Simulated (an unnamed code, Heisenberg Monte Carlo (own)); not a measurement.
**From J_ij to an ordering temperature, by hand: KCrF3**

The couplings of KCrF3 come from one DFT run. What ordering temperature do they give in mean field, and can the program's values be reproduced by hand?

Calculated with the unnamed code; LDA with U = 2.8 eV on Cr d; plane-wave spin-polarised DFT, collinear, default PAW files, exchange couplings from one run's states.

In doubt: couplings from runs with rigid moments are approximate, which bears on exchange couplings and what follows from them.

### Step 1. Starting point

It takes space group P4/mmm (No. 123, tetragonal). The conventional cell has a = 4.094 Å, b = 4.094 Å, c = 4.601 Å, α = 90.00°, β = 90.00°, γ = 90.00°. K has 12 F at 2.89 to 3.08 Å nearest. Nearest to Cr lie 6 F at 2.05 to 2.30 Å. Nearest to F lie 2 Cr at 2.30 Å and 4 K at 2.89 Å. F has 2 Cr at 2.05 Å and 4 K at 3.08 Å nearest. Farther neighbours and most contacts between anions are not listed.

### Step 2. The couplings

input.yaml reads:

```yaml
crystal:
  lattice:
    - [8.18722, 0.0, 0.0]
    - [4.09361, 4.09361, 0.0]
    - [4.09361, 0.0, 4.600637]
  atoms:
    - { symbol: K, position: [0.75, 0.5, 0.5] }
    - { symbol: K, position: [0.25, 0.5, 0.5] }
    - { symbol: Cr, position: [0.0, 0.0, 0.0], spin: 3.1 }
    - { symbol: Cr, position: [0.5, 0.0, 0.0], spin: -3.1 }
    - { symbol: F, position: [0.75, 0.0, 0.5] }
    - { symbol: F, position: [0.25, 0.0, 0.5] }
    - { symbol: F, position: [0.75, 0.5, 0.0] }
    - { symbol: F, position: [0.25, 0.5, 0.0] }
    - { symbol: F, position: [0.25, 0.0, 0.0] }
    - { symbol: F, position: [0.75, 0.0, 0.0] }
magnetization:
  spin_polarized: true
kpoints:
  mp_grid: { grid: [3, 6, 6] }
  band_path:
    path:
      - [0.0, 0.0, 0.0]
      - [1.0, 0.5, 0.5]
      - [1.0, 0.5, 0.75]
      - [0.5, 0.0, 0.5]
      - [0.0, 0.0, 0.0]
      - [0.0, 0.0, 0.5]
      - [0.3020675489, 0.0, 0.6510337745]
    npoints: 11
hamiltonian:
  xc: lda
  hubbard:
    sites: [{ species: Cr, l: d, u_eff: 2.8, starting_ns: occupation_matrices }]
    projectors: ortho-atomic
scf:
  occupations: { method: fermi_dirac, width: 0.05 }
  lower_state_search: "off"
output:
  write_bands: true
  eigenstates:
    nscf_kmesh: { grid: [7, 7, 7] }
    top_band: c66
    exchange_couplings: { magnetic: [{ species: Cr }] }
checkpoint:
  read: ground.run
```

Launch:

```sh
> dft run input.yaml --threads 4 --pin off --max-ram 8192MiB --backend cpu --events-out ev --progress --plain --runs-dir out
```

Numbers of over 12 decimals in the logs are rounded to 6 here.

The log of the run:

```text
[...]
k-point 0 ↑: bands = [... 40 lower, 3.9501, 4.2993, 4.2993, 5.5583, 7.3439, 7.8440, 9.5077, 9.9073, ... 10 higher]
  k-point 1 ↑: bands = [... 40 lower, 3.9481, 4.3348, 4.3348, 5.5898, 7.3461, 8.1922, 9.5131, 9.9067, ... 10 higher]
  k-point 2 ↑: bands = [... 40 lower, 3.9456, 4.3992, 4.3992, 5.4941, 7.3505, 9.1338, 9.5223, 9.9345, ... 10 higher]
  k-point 19 ↓: bands = [... 40 lower, 4.0968, 4.3467, 4.4115, 5.5302, 7.6020, 9.4764, 9.5084, 9.9238, ... 10 higher]
Occupation matrices written to <dir>
[key lines of the parts left out:]
SCF converged after 11 iterations
Magnetization: 0.0000 μB (44.0000 up, 44.0000 down)
Free energy (F): -14405.826351 eV
Fermi energy:    6.518522 eV
```

Wall time 7.5 min (4 threads of Arm Neoverse V1, shared host); peak memory 2.2 GiB; 30 min of CPU time.

This run about the antiferromagnetic state, at constrained moments, gave the couplings below. The convention is E = −Σ J_ij e_i·e_j over ordered pairs of unit vectors, so every pair counts twice and J > 0 favours parallel moments. The Cr atoms that carry the moments see the same couplings, so one of them stands for all; s is +1 for neighbours whose moment is parallel in this state and −1 for opposed ones.

```tsv
distance (Å)	neighbours z	s	J (meV)
4.09	4	-1	-0.109
4.60	2	-1	-3.18
5.79	4	+1	-0.00321
6.16	8	+1	0.0626
7.39	8	-1	-0.00135
8.19	4	+1	0.0698
```

Shells beyond 8.19 Å are left out: from this cut on the running sum stays, over the next shells, within 2.5 % of the sum out to 10.9 Å, so closeness to the program's value is partly built in; the exercise shows the formula.

### Step 3. The molecular field

Replace the neighbours of one spin by their thermal mean, ⟨e_j⟩ = s_j m ẑ. Since each pair enters the energy twice, the spin feels E = −h e_z with h = 2 J₀ m and J₀ = Σ z s J. A classical unit vector in this field has m = L(h/k_BT), and the Langevin function starts as L(x) ≈ x/3. A solution with m ≠ 0 first appears where 2 J₀/(3 k_BT) = 1.

| distance (Å) | z × s × J | term (meV) | running J₀ (meV) | 2 J₀/3k_B (K) |
| --- | --- | --- | --- | --- |
| 4.09 | 4 × (-1) × (-0.109) | 0.436 | 0.436 | 3.37 |
| 4.60 | 2 × (-1) × (-3.18) | 6.36 | 6.80 | 52.6 |
| 5.79 | 4 × (+1) × (-0.00321) | -0.0128 | 6.78 | 52.5 |
| 6.16 | 8 × (+1) × (0.0626) | 0.501 | 7.28 | 56.4 |
| 7.39 | 8 × (-1) × (-0.00135) | 0.0108 | 7.29 | 56.4 |
| 8.19 | 4 × (+1) × (0.0698) | 0.279 | 7.57 | 58.6 |

With k_B = 0.08617 meV/K: T = 2 × 7.574 / (3 × 0.08617) = 58.6 K. The program, summing all shells, gives 59.2 K.

### Step 4. A check against total energies

The energy of a collinear order is −Σ z s J a spin, with the signs s of that order. Summed by program over every pair out to 10.9 Å, against the free energies of self-consistent runs at a smearing of 0.05 eV (meV a magnetic atom, above «antiferro q=(1/2,1/2,1/2) +−»; q in fractions of the reciprocal vectors of the smallest cell):

| typed order | from the couplings | self-consistent | largest moment (μB) |
| --- | --- | --- | --- |
| antiferro q=(0,1/2,1/2) +− | 0.954 | 0.804 | 3.14 |
| antiferro q=(0,0,1/2) +− | 1.91 | 2.92 | 3.15 |
| ferro + | 13.7 | 11.7 | 3.16 |
| antiferro q=(0,1/2,0) +− | 13.7 | 12.3 | 3.15 |
| antiferro q=(1/2,1/2,0) +− | 13.7 | 14.0 | 3.14 |

### Step 5. Results

| Item | Value |
| --- | --- |
| J₀ from the table | 7.57 meV |
| mean-field temperature by hand | 58.6 K |
| mean-field temperature of the program | 59.2 K |

In words: The table gives J₀ = 7.57 meV and a mean-field temperature of 58.6 K, 1.1 % from the program's value. Summed by distance, the neighbours at 4.60 Å support the order most, with 6.36 meV. The couplings miss the energies of the other orders by up to 34 %; leaving out the last 1 Å of pairs moves the sums by up to 0.0245 meV. Fluctuations lower the estimate: 27.4 K by Tyablikov, 28.3 K by Monte Carlo (own code), smoothed heat-capacity peak and 31.3 K by its susceptibility peak, against 59.2 K in mean field.

Caveats: Couplings at another state differ pair by pair by 25 % of their summed size (both at constrained moments), so a Heisenberg model is only rough here. In sibling runs with other settings (the kind of rotation and the functional; 2 of 5 at rigid moments) the mean-field temperature, where this order stays the lowest by its couplings, runs from 49.8 to 79.1 K. This exercise is set only for crystals whose listed pairs give the program's mean-field value within 4 %, so that agreement is no test of the method. Temperatures are for classical spins of fixed length. The cell is a computed entry of a database, at its computed volume; whether it is the phase that this substance takes at low temperature was not checked, so the results belong to this structure alone. The program's own search for lower states was off in the run that this rests on.

[Logs and program files are shortened in this print: banners, set-up blocks, solver, clock and traceback lines can be left out without a mark of their own.]

[Logs are printed without paths, hosts, clocks, repeated set-up lines and the standing remarks that a program may print on its own settings, such as how far it seeks lower states.]

[Hosts, paths, dates, database ids (printed as entryN), source tags and the programs' standing remarks are cut or masked in the printed files.]

[Where a cell is said to come from a database of computed structures, the database is the Materials Project.]
